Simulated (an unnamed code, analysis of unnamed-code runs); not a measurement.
## Vacancy formation of the monovacancy in Pt (PBE)

Subject: monovacancy in Pt. Wanted: its vacancy formation, in one set-up (PBE, 32-site cell, PBE lattice, 420 eV, k: 4x4x4 Gamma-centred, perfect cell on a coarser mesh). The model is a cell of 32 host atoms with 1 Pt taken out. The formation energy is the energy of the cell with the vacancy less that of the same number of atoms in the perfect cell.

Measured beforehand: Vacancy formation energy: 1.35 eV (quoted in “Nonuniversal structure of point defects in face-centered cubic metals”, 2021, Pui-Wai Ma and S. L. Dudarev, quoting earlier work (1991)). Vacancy formation energy: 1.32 eV, by positron annihilation (source inferred, footnote marker illegible) (quoted in “Vacancy-formation energies for fcc and bcc transition metals”, 1995, T. Korhonen, M. J. Puska, R. M. Nieminen, quoting earlier work (1987)).

Main program and level: unnamed code; plane-wave PAW DFT, PBE; relaxation of all atoms of a defect supercell.

## 1. Starting point

The cell holds 31 atoms: 31 Pt. Cell: a = 7.939 Å, b = 7.939 Å, c = 7.939 Å, α = 90.0°, β = 90.0°, γ = 90.0°. It derives from Pt (space group Fm-3m). Nearest the centre at fractional (0.500, 0.500, 0.500): Pt8 at 2.81 Å, Pt15 at 2.81 Å, Pt16 at 2.81 Å, Pt11 at 2.81 Å, Pt31 at 2.81 Å, Pt24 at 2.81 Å, Pt22 at 2.81 Å, Pt18 at 2.81 Å.

The host's primitive cell comes from a first run (plane-wave PAW DFT, PBE; relaxation of the host's cell and atoms): vectors of 2.807, 2.807 and 2.807 Å. That is 15.64 Å³ an atom, 3.7 % over the diffraction cell's volume. The supercell is built on it.

## 2. Relaxation, charge 0

Every later number rests on the structure around the defect, so the atoms are relaxed at the host's lattice first.

Input file relax/input.yaml:

```yaml
relax:
  f_tol: 0.02
  max_steps: 80
  escape_saddle: false
crystal:
  lattice:
    - [7.93929703, 0.0, 0.0]
    - [0.0, 7.93929703, 0.0]
    - [0.0, 0.0, 7.93929703]
  atoms:
    - { symbol: Pt, position: [0.0, 0.0, 0.0] }
    - { symbol: Pt, position: [0.0, 0.25, 0.25] }
    - { symbol: Pt, position: [0.25, 0.0, 0.25] }
    - { symbol: Pt, position: [0.25, 0.25, 0.0] }
    - { symbol: Pt, position: [0.0, 0.0, 0.5] }
    - { symbol: Pt, position: [0.0, 0.25, 0.75] }
    - { symbol: Pt, position: [0.25, 0.0, 0.75] }
    - { symbol: Pt, position: [0.25, 0.25, 0.5] }
    - { symbol: Pt, position: [0.0, 0.5, 0.0] }
    - { symbol: Pt, position: [0.0, 0.75, 0.25] }
    - { symbol: Pt, position: [0.25, 0.5, 0.25] }
    - { symbol: Pt, position: [0.25, 0.75, 0.0] }
    - { symbol: Pt, position: [0.0, 0.5, 0.5] }
    - { symbol: Pt, position: [0.0, 0.75, 0.75] }
    - { symbol: Pt, position: [0.25, 0.5, 0.75] }
    - { symbol: Pt, position: [0.25, 0.75, 0.5] }
    - { symbol: Pt, position: [0.5, 0.0, 0.0] }
    - { symbol: Pt, position: [0.5, 0.25, 0.25] }
    - { symbol: Pt, position: [0.75, 0.0, 0.25] }
    - { symbol: Pt, position: [0.75, 0.25, 0.0] }
    - { symbol: Pt, position: [0.5, 0.0, 0.5] }
    - { symbol: Pt, position: [0.5, 0.25, 0.75] }
    - { symbol: Pt, position: [0.75, 0.0, 0.75] }
    - { symbol: Pt, position: [0.75, 0.25, 0.5] }
    - { symbol: Pt, position: [0.5, 0.5, 0.0] }
    - { symbol: Pt, position: [0.5, 0.75, 0.25] }
    - { symbol: Pt, position: [0.75, 0.5, 0.25] }
    - { symbol: Pt, position: [0.75, 0.75, 0.0] }
    - { symbol: Pt, position: [0.5, 0.75, 0.75] }
    - { symbol: Pt, position: [0.75, 0.5, 0.75] }
    - { symbol: Pt, position: [0.75, 0.75, 0.5] }
basis:
  ecutwfc: 420
  xc_grid: 2
hamiltonian:
  xc: pbe
kpoints:
  mp_grid: { grid: [4, 4, 4] }
scf:
  occupations: { method: methfessel_paxton, width: 0.1 }
  max_iter: 60
output:
  forces: true
checkpoint:
  write: "../relax.run"
  compress: false
  write_wavefunctions: true
  write_every: 100000
```

Run with:

```sh
$ dft run input.yaml --threads 2 --pin off --max-ram 3768MiB --backend cpu --events-out ev --progress --plain --runs-dir out
```

Numbers of over 12 decimals in the logs are rounded to 6 here.

The log of the run:

```text
[... repeated set-up lines and file paths are left out, and long positions are rounded to six places ...]
Engine: dft, x86_64-unknown-linux-gnu
Pseudopotentials: kind: paw
Pseudopotential: Pt, paw, valence charge 18, recommended cutoff 420 eV (normal), Pt.paw
Functional definition: PBE
  parameter kappa = 0.804
  parameter beta = 0.066725
  exchange = pbe_x(kappa = kappa, mu = beta*pi^2/3)
  correlation = pbe_c(beta = beta)
Crystal: 31 atoms, lattice volume = 500.433 Å³
Basis set: ecut = 420 eV, 9795 PW (Γ), exchange–correlation on 108×108×108 points (8 copies of the dense FFT grid, shifted against one another)
Bands: 335, of which v1, the nominal top of the filled ones, is band 279 counted from 1 (278 counted from 0)
Symmetry: 48 space group operations
Space group: Pm-3m (ITA 221), of the structure as read, at distance tolerance 7.9e-5 Å
k-points: 10 of 64
Non-local potential: Pt, projectors of the file, l = 0: 3, l = 1: 2, l = 2: 2, l = 3: 1
PAW form: soft (Blöchl's): semilocal exchange-correlation on the pseudo side does not see the compensation charge
PAW one-centre angular grid: Pt, 590 points (default); XC on 64 Gauss nodes
Initial density: superposition of atomic densities (neutral atoms: chi_scale 0, normalization atom), corrected by the library's trained network
Initial wavefunctions: pseudopotential atomic-orbital guess
Functional: x = pbe(κ = 0.804, μ = 0.219515), c = pbe(β = 0.066725)
SCF iter   1: F=—  HF=-388212.357458 eV  |F-HF|=—  |Δ(HF+E_count)|=         —  Δρ=5.48e-3  dr2=1.54e-1  ethr=1.77e-3  ⟨swp⟩=5.4  Hψ=11166  notcnv=0  defer=158
preconditioner: auto → Kerker (q_TF=auto, 2.778 Å⁻¹)  [metal: Δε(μ)=0.006 eV  Ē_g=8.075 eV  σ=0.100 eV  W_gap=0.05  n_scr=178 (ndim 8)  ℏωp=29.2 eV  f_vac=0.010  D(μ)=60.18/eV (n_scr^D=846)]
SCF iter   2: F=—  HF=-388212.374293 eV  |F-HF|=—  |Δ(HF+E_count)|=   1.68e-2  S|Δr|=    0.00e0  Δρ=2.85e-3  dr2=4.19e-2  ethr=2.76e-5  ⟨swp⟩=1.9  Hψ=4462  notcnv=0  defer=187
SCF iter   3: F=—  HF=-388212.376689 eV  |F-HF|=—  |Δ(HF+E_count)|=   2.40e-3  S|Δr|=    0.00e0  Δρ=3.91e-4  dr2=1.91e-3  ethr=7.50e-6  ⟨swp⟩=2.0  Hψ=3987  notcnv=0  defer=187
SCF iter   4: F=—  HF=-388212.378834 eV  |F-HF|=—  |Δ(HF+E_count)|=   2.14e-3  S|Δr|=    0.00e0  Δρ=1.23e-4  dr2=2.13e-4  ethr=3.43e-7  ⟨swp⟩=2.0  Hψ=4377  notcnv=0  defer=187
SCF iter   5: F=—  HF=-388212.378843 eV  |F-HF|=—  |Δ(HF+E_count)|=   9.18e-6  S|Δr|=    0.00e0  Δρ=3.32e-5  dr2=1.34e-5  ethr=3.81e-8  ⟨swp⟩=2.0  Hψ=5708  notcnv=0  defer=187
SCF iter   6: F=-388212.378846 eV  HF=-388212.378846 eV  |F-HF|=3.24e-7  |Δ(HF+E_count)|=   2.98e-6  S|Δr|=    0.00e0  Δρ=9.77e-6  dr2=1.66e-6  ethr=1.79e-9  ⟨swp⟩=3.6  Hψ=7962  notcnv=0
SCF 1 converged in 6 iterations: F = -388212.378846 eV  dr2 = 1.66e-6
  greatest PAW one-centre occupation: 1.000 electrons in one spin orbital (limit 2), on the Pt atom at site 20 (counted from 0), in its partial waves of l = 0
relax step   1: F+E_penalty+E_count = -388212.37884559 eV  Δ(F+E_penalty+E_count) = +0.000e0 eV  max|allowed force component| = 4.451e-1 eV/Å  Δτ_max = 0.0000 Å  (6 SCF iters, dr2 threshold 1.00e-5 eV, accepted)
[... the SCF cycles and remarks between the steps are left out from here to the last step ...]
relax step   2: F+E_penalty+E_count = -388212.48688926 eV  Δ(F+E_penalty+E_count) = -1.080e-1 eV  max|allowed force component| = 4.105e-1 eV/Å  Δτ_max = 0.1229 Å  (6 SCF iters, dr2 threshold 1.24e-5 eV, accepted)
relax step   3: F+E_penalty+E_count = -388212.67806217 eV  Δ(F+E_penalty+E_count) = -1.912e-1 eV  max|allowed force component| = 1.715e-2 eV/Å  Δτ_max = 0.0522 Å  (6 SCF iters, dr2 threshold 1.05e-5 eV, accepted)
iter 1 solved again at ethr=2.55e-10 eV; its pass at ethr=3.10e-3 eV (dr2=1.42e-6 eV) is discarded
SCF iter   1: F=—  HF=-388212.678341 eV  |F-HF|=—  |Δ(HF+E_count)|=         —  Δρ=1.17e-5  dr2=1.42e-6  ethr=2.55e-10  ⟨swp⟩=1.0  Hψ=9277  notcnv=0  defer=155
SCF iter   2: F=—  HF=-388212.678063 eV  |F-HF|=—  |Δ(HF+E_count)|=   2.78e-4  S|Δr|=    0.00e0  Δρ=7.89e-6  dr2=9.27e-7  ethr=2.54e-10  ⟨swp⟩=1.0  Hψ=2955  notcnv=0  defer=155
SCF iter   3: F=—  HF=-388212.678063 eV  |F-HF|=—  |Δ(HF+E_count)|=   6.43e-8  S|Δr|=    0.00e0  Δρ=2.47e-6  dr2=1.65e-7  ethr=1.66e-10  ⟨swp⟩=2.0  Hψ=4199  notcnv=0  defer=155
SCF iter   4: F=-388212.678063 eV  HF=-388212.678063 eV  |F-HF|=2.91e-10  |Δ(HF+E_count)|=   1.63e-9  S|Δr|=    0.00e0  Δρ=1.19e-6  dr2=1.43e-8  ethr=1.79e-11  ⟨swp⟩=3.3  Hψ=7742  notcnv=0
SCF 4 converged in 4 iterations: F = -388212.678063 eV  dr2 = 1.43e-8
relax step   4: F+E_penalty+E_count = -388212.67806282 eV  Δ(F+E_penalty+E_count) = -6.454e-7 eV  max|allowed force component| = 1.717e-2 eV/Å  Δτ_max = 0.0000 Å  (4 SCF iters, accepted)
NSCF: frozen V_eff on 10 k-points
the band table was solved once a step of the walk had ended and its energy, with any forces and stress, was formed, with the checks that follow a solve (10655 applications of the Hamiltonian). They found nothing against the state; [...]
SCF converged after 4 iterations
Stability not checked: this state was not tested for a lower state beside it, because cold or Methfessel-Paxton smearing, or corrected tetrahedra, fill the levels in a way that the test cannot read (fill_not_monotonic; see scf.lower_state_search)
Free energy (F): -388212.678063 eV
Harris-Foulkes:  -388212.678063 eV  (|F-HF|=2.91e-10)
Internal energy: -388212.682797 eV  (E = F + TS)
E sigma→0 (E₀):  -388212.679246 eV
Entropy (-TS):   0.004734 eV (0.153 meV/atom)
Fermi energy:    21.366094 eV
--- Per-component energies (eV) ---
  E_band       = -4975.860866
  E_kinetic    = 19729.617699
  E_local      = -49291.627068  (includes V_loc(G=0)·N_el)
  E_nonlocal   = 6192.216232
  E_hartree    = 18350.379537
  E_xc         = -8102.586554
  E_vxc        = -9370.920715  (∫ρ·V_xc dr)
  E_paw        = -293069.348585  (= ΣΔE_a)
  E_vpaw       = -8935.920340  (= ΣTr[D̂ρ^β])
  E_aug_tail   = 0.006289  (compensation charges beyond the density's cutoff)
  E_ewald      = -82021.340347
  E_smearing   = 0.004734  (= −TS)
  E_closure    = 0.000000  (closes the sum)
  Σ components = -388212.678063   (vs F -388212.678063, Δ=0.00e0)
--- Forces (eV/Å), atoms counted from 1 ---
  atom   1  Pt     0.00000000    -0.00000000     0.00000000
  atom   2  Pt     0.00000000     0.01716715     0.01716715
  atom   3  Pt     0.01716715    -0.00000000     0.01716715
  atom   4  Pt     0.01716715     0.01716715    -0.00000000
  atom   5  Pt     0.00000000    -0.00000000     0.00000000
  atom   6  Pt     0.00000000     0.01716715    -0.01716715
  atom   7  Pt     0.01716715    -0.00000000    -0.01716715
  atom   8  Pt     0.00159049     0.00159049     0.00000000
  atom   9  Pt    -0.00000000    -0.00000000    -0.00000000
  atom  10  Pt    -0.00000000    -0.01716715     0.01716715
  atom  11  Pt     0.00159049    -0.00000000     0.00159049
  atom  12  Pt     0.01716715    -0.01716715     0.00000000
  atom  13  Pt    -0.00000000    -0.00000000     0.00000000
  atom  14  Pt    -0.00000000    -0.01716715    -0.01716715
  atom  15  Pt     0.00159049    -0.00000000    -0.00159049
  atom  16  Pt     0.00159049    -0.00159049     0.00000000
  atom  17  Pt     0.00000000     0.00000000    -0.00000000
  atom  18  Pt     0.00000000     0.00159049     0.00159049
  atom  19  Pt    -0.01716715     0.00000000     0.01716715
  atom  20  Pt    -0.01716715     0.01716715     0.00000000
  atom  21  Pt     0.00000000     0.00000000     0.00000000
  atom  22  Pt     0.00000000     0.00159049    -0.00159049
  atom  23  Pt    -0.01716715     0.00000000    -0.01716715
  atom  24  Pt    -0.00159049     0.00159049    -0.00000000
  atom  25  Pt     0.00000000     0.00000000     0.00000000
  atom  26  Pt    -0.00000000    -0.00159049     0.00159049
  atom  27  Pt    -0.00159049     0.00000000     0.00159049
  atom  28  Pt    -0.01716715    -0.01716715    -0.00000000
  atom  29  Pt    -0.00000000    -0.00159049    -0.00159049
  atom  30  Pt    -0.00159049     0.00000000    -0.00159049
  atom  31  Pt    -0.00159049    -0.00159049     0.00000000
  max |Σ_I F_I| component: 1.32e-17 eV/Å
--- Band table (eV; the first three rows and the last of 10) ---
  k-point 0: bands = ["-77.0427", "-77.0418", "-77.0418", "-77.0085", [... 327 left out ...] "31.6825", "31.9409", "31.9409", "31.9409"]
  k-point 1: bands = ["-77.0426", "-77.0419", "-77.0418", "-77.0085", [... 327 left out ...] "31.0218", "31.0218", "31.0645", "31.2285"]
  [... further k-points left out ...]
--- Relaxed structure (4 steps of the walk, 4 accepted, 0 SCFs on fresh bases) ---
  F+E_penalty+E_count = -388212.67806282 eV   max|allowed force component| = 1.717e-2 eV/Å
  atoms:
    - { symbol: Pt, position: [-6.202534431315909e-19, 0, 0] }
    - { symbol: Pt, position: [-6.202534431315899e-19, 0.251852, 0.251852] }
    - { symbol: Pt, position: [0.251852, 0, 0.251852] }
    - { symbol: Pt, position: [0.251852, 0.251852, 0] }
    - { symbol: Pt, position: [-6.202534431315915e-19, 0, 0.5] }
    - { symbol: Pt, position: [-6.202534431315894e-19, 0.251852, 0.748148] }
    - { symbol: Pt, position: [0.251852, 0, 0.748148] }
    - { symbol: Pt, position: [0.256294, 0.256294, 0.5] }
    - { symbol: Pt, position: [-6.202534431315912e-19, 0.5, 0] }
    - { symbol: Pt, position: [-6.202534431315898e-19, 0.748148, 0.251852] }
    - { symbol: Pt, position: [0.256294, 0.5, 0.256294] }
    - { symbol: Pt, position: [0.251852, 0.748148, 0] }
    - { symbol: Pt, position: [-6.202534431315882e-19, 0.5, 0.5] }
    - { symbol: Pt, position: [-6.202534431315892e-19, 0.748148, 0.748148] }
    - { symbol: Pt, position: [0.256294, 0.5, 0.743706] }
    - { symbol: Pt, position: [0.256294, 0.743706, 0.5] }
    - { symbol: Pt, position: [0.5, 0, 0] }
    - { symbol: Pt, position: [0.5, 0.256294, 0.256294] }
    - { symbol: Pt, position: [0.748148, 0, 0.251852] }
    - { symbol: Pt, position: [0.748148, 0.251852, 0] }
    - { symbol: Pt, position: [0.5, 0, 0.5] }
    - { symbol: Pt, position: [0.5, 0.256294, 0.743706] }
    - { symbol: Pt, position: [0.748148, 0, 0.748148] }
    - { symbol: Pt, position: [0.743706, 0.256294, 0.5] }
    - { symbol: Pt, position: [0.5, 0.5, 0] }
    - { symbol: Pt, position: [0.5, 0.743706, 0.256294] }
    - { symbol: Pt, position: [0.743706, 0.5, 0.256294] }
    - { symbol: Pt, position: [0.748148, 0.748148, 0] }
    - { symbol: Pt, position: [0.5, 0.743706, 0.743706] }
    - { symbol: Pt, position: [0.743706, 0.5, 0.743706] }
    - { symbol: Pt, position: [0.743706, 0.743706, 0.5] }
```

Elapsed: 46 s, on 2 threads of AMD EPYC 9R45, shared host; peak memory 2.6 GiB; 91 s of CPU time.

Step by step:

```
step  energy less that of the first step (eV)  largest force component (eV/Å)
   1                                   0.0000                          0.4451
   2                                  -0.1080                          0.4105
   3                                  -0.2992                          0.0172
   4                                  -0.2992                          0.0172
```

Forces are held to the 48 operations that the run works with; a distortion that breaks them can't arise in this run.

The atoms that moved most (Å):

```
atom      dx      dy      dz  length
 Pt8   0.050   0.050   0.000   0.071
Pt11   0.050   0.000   0.050   0.071
Pt18   0.000   0.050   0.050   0.071
Pt16   0.050  -0.050   0.000   0.071
Pt26   0.000  -0.050   0.050   0.071
Pt24  -0.050   0.050   0.000   0.071
Pt22   0.000   0.050  -0.050   0.071
Pt15   0.050   0.000  -0.050   0.071
```

The relaxed structure:

```xyz
31
Lattice="7.9393 0.0000 0.0000 0.0000 7.9393 0.0000 0.0000 0.0000 7.9393" Properties=species:S:1:pos:R:3 pbc="T T T"
Pt    0.0000    0.0000    0.0000
Pt    0.0000    1.9995    1.9995
Pt    1.9995    0.0000    1.9995
Pt    1.9995    1.9995    0.0000
Pt    0.0000    0.0000    3.9696
Pt    0.0000    1.9995    5.9398
Pt    1.9995    0.0000    5.9398
Pt    2.0348    2.0348    3.9696
Pt    0.0000    3.9696    0.0000
Pt    0.0000    5.9398    1.9995
Pt    2.0348    3.9696    2.0348
Pt    1.9995    5.9398    0.0000
Pt    0.0000    3.9696    3.9696
Pt    0.0000    5.9398    5.9398
Pt    2.0348    3.9696    5.9045
Pt    2.0348    5.9045    3.9696
Pt    3.9696    0.0000    0.0000
Pt    3.9696    2.0348    2.0348
Pt    5.9398    0.0000    1.9995
Pt    5.9398    1.9995    0.0000
Pt    3.9696    0.0000    3.9696
Pt    3.9696    2.0348    5.9045
Pt    5.9398    0.0000    5.9398
Pt    5.9045    2.0348    3.9696
Pt    3.9696    3.9696    0.0000
Pt    3.9696    5.9045    2.0348
Pt    5.9045    3.9696    2.0348
Pt    5.9398    5.9398    0.0000
Pt    3.9696    5.9045    5.9045
Pt    5.9045    3.9696    5.9045
Pt    5.9045    5.9045    3.9696
```

The atoms nearest to the centre after the run:

```
atom  distance (Å)
 Pt8         2.736
Pt11         2.736
Pt18         2.736
Pt16         2.736
Pt26         2.736
Pt24         2.736
Pt22         2.736
Pt15         2.736
Pt27         2.736
Pt31         2.736
Pt30         2.736
Pt29         2.736
```

Numbers from this step:

| Property | Result |
| --- | --- |
| free energy | -388212.6781 eV |
| smearing term TS | -0.004734 eV |

## 3. Defect-free supercell

The perfect cell gives the energy of an atom in the crystal.

This step: plane-wave PAW DFT, PBE; single point of the defect-free supercell.

System of this step: Symmetry: Fm-3m, No. 225, cubic system. Conventional cell: a = 3.970 Å, b = 3.970 Å, c = 3.970 Å, α = 90.00°, β = 90.00°, γ = 90.00°. Nearest to Pt lie 12 Pt at 2.81 Å.

Input file host/input.yaml:

```yaml
crystal:
  lattice:
    - [7.9392970282, 0.0, 0.0]
    - [0.0, 7.9392970282, 0.0]
    - [0.0, 0.0, 7.9392970282]
  atoms:
    - { symbol: Pt, position: [0.0, 0.0, 0.0] }
    - { symbol: Pt, position: [0.0, 0.25, 0.25] }
    - { symbol: Pt, position: [0.25, 0.0, 0.25] }
    - { symbol: Pt, position: [0.25, 0.25, 0.0] }
    - { symbol: Pt, position: [0.0, 0.0, 0.5] }
    - { symbol: Pt, position: [0.0, 0.25, 0.75] }
    - { symbol: Pt, position: [0.25, 0.0, 0.75] }
    - { symbol: Pt, position: [0.25, 0.25, 0.5] }
[... 18 atom lines left out ...]
    - { symbol: Pt, position: [0.75, 0.5, 0.25] }
    - { symbol: Pt, position: [0.75, 0.75, 0.0] }
    - { symbol: Pt, position: [0.5, 0.5, 0.5] }
    - { symbol: Pt, position: [0.5, 0.75, 0.75] }
    - { symbol: Pt, position: [0.75, 0.5, 0.75] }
    - { symbol: Pt, position: [0.75, 0.75, 0.5] }
basis:
  ecutwfc: 420
  xc_grid: 2
hamiltonian:
  xc: pbe
kpoints:
  mp_grid: { grid: [1, 1, 1] }
scf:
  occupations: { method: methfessel_paxton, width: 0.1 }
  max_iter: 60
output:
  forces: true
```

The log of the run:

```text
[...]
Crystal: 32 atoms, lattice volume = 500.433 Å³
Basis set: ecut = 420 eV, 9795 PW (Γ), exchange–correlation on 108×108×108 points (8 copies of the dense FFT grid, shifted against one another)
Bands: 346, of which v1, the nominal top of the filled ones, is band 288 counted from 1 (287 counted from 0)
Symmetry: 1536 space group operations
[...]
k-points: 1
[...]
SCF iter   1: F=—  HF=-400736.985093 eV  |F-HF|=—  |Δ(HF+E_count)|=         —  Δρ=2.10e-2  dr2=9.45e-1  ethr=1.77e-3  ⟨swp⟩=5.0  Hψ=1139  notcnv=0  defer=19
[...]
SCF iter   6: F=-400736.701171 eV  HF=-400736.701171 eV  |F-HF|=6.86e-8  |Δ(HF+E_count)|=   2.58e-6  S|Δr|=    0.00e0  Δρ=6.36e-6  dr2=6.49e-8  ethr=8.69e-11  ⟨swp⟩=4.0  Hψ=1095  notcnv=0
SCF 1 converged in 6 iterations: F = -400736.701171 eV  dr2 = 6.49e-8
[...]
SCF converged after 6 iterations
[...]
Free energy (F): -400736.701171 eV
[...]
Internal energy: -400736.630438 eV  (E = F + TS)
E sigma→0 (E₀):  -400736.683488 eV
Entropy (-TS):   -0.070732 eV (-2.210 meV/atom)
Fermi energy:    22.545730 eV
Step filling:    the computed levels leave a gap of 0.0000 eV = 0.0 smearing widths at the electron count; against every level under it full and every level over it empty, smearing changes F+E_penalty+E_count by -67.817 meV and its σ→0 estimate by -50.134 meV
[...]
```

It took 1.7 s on 2 threads; peak memory 0.8 GiB.

The run converged, but on settings that a careful run would not use, so its numbers are not the defect's.

## 4. Outcome

This set-up is not sound: the perfect cell was sampled on a coarser mesh than the defect cell. For the record: Vacancy formation energy: computed 0.98 eV, measured 1.35 eV and 1.32 eV; 0.34 eV below the nearest measurement.

[Logs are printed without paths, hosts, clocks, repeated set-up lines and the standing remarks that a program may print on its own settings, such as how far it seeks lower states.]

[Hosts, paths, dates, database ids (printed as entryN), source tags and the programs' standing remarks are cut or masked in the printed files.]

[For some hosts the program warned that the k-mesh of the response run may be too coarse for force constants and the static dielectric constant; such warnings are not shown here.]
